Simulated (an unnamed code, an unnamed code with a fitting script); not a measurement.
Planning a run of the unnamed code on GaAs (P6_3mc). The input:

```yaml
crystal:
  lattice:
    - [3.9809293361, 0.0, 0.0]
    - [-1.990464668, 3.4475859357, 0.0]
    - [0.0, 0.0, 6.5627810212]
  atoms:
    - { symbol: Ga, position: [0.3333333333, 0.6666666667, 1.0001116749] }
    - { symbol: Ga, position: [0.6666666667, 0.3333333333, 0.5001116749] }
    - { symbol: As, position: [0.3333333333, 0.6666666667, 0.3738883251] }
    - { symbol: As, position: [0.6666666667, 0.3333333333, 0.8738883251] }
kpoints:
  mp_grid: { grid: [12, 12, 4] }
hamiltonian:
  xc: r2scan
  pseudopotentials: { kind: paw, source: dft }
  dispersion: d4
scf:
  occupations: { method: fixed }
  n_extra_bands: 5
  lower_state_search: "off"
  convergence: { dr2_threshold: 1.0e-09 }
output:
  eigenvalues: true
```

```sh
dft run input.yaml --threads 8 --pin off --max-ram 18432MiB --backend cpu --events-out ev --progress --plain --runs-dir out
```

Q: Estimate wall time and host memory on 8 threads of Arm Neoverse V1, shared host.

It took 26 s; on shared hardware allow 13 s to 52 s. Peak host memory was 3.4 GiB. The sizes that set the cost: 9585 plane waves a state, 57 irreducible k points and 10 SCF cycles.

[Paths, hosts, dates, memory and timing lines, banners, echoed tables and standing remarks are left out of the program output.]

[Logs are printed without paths, hosts, clocks, repeated set-up lines and the standing remarks that a program may print on its own settings, such as how far it seeks lower states.]

[Runs of the session that timed out or met a known fault of the program may be left out.]

[Hosts, paths, dates, database ids (printed as entryN), source tags and the programs' standing remarks are cut or masked in the printed files.]
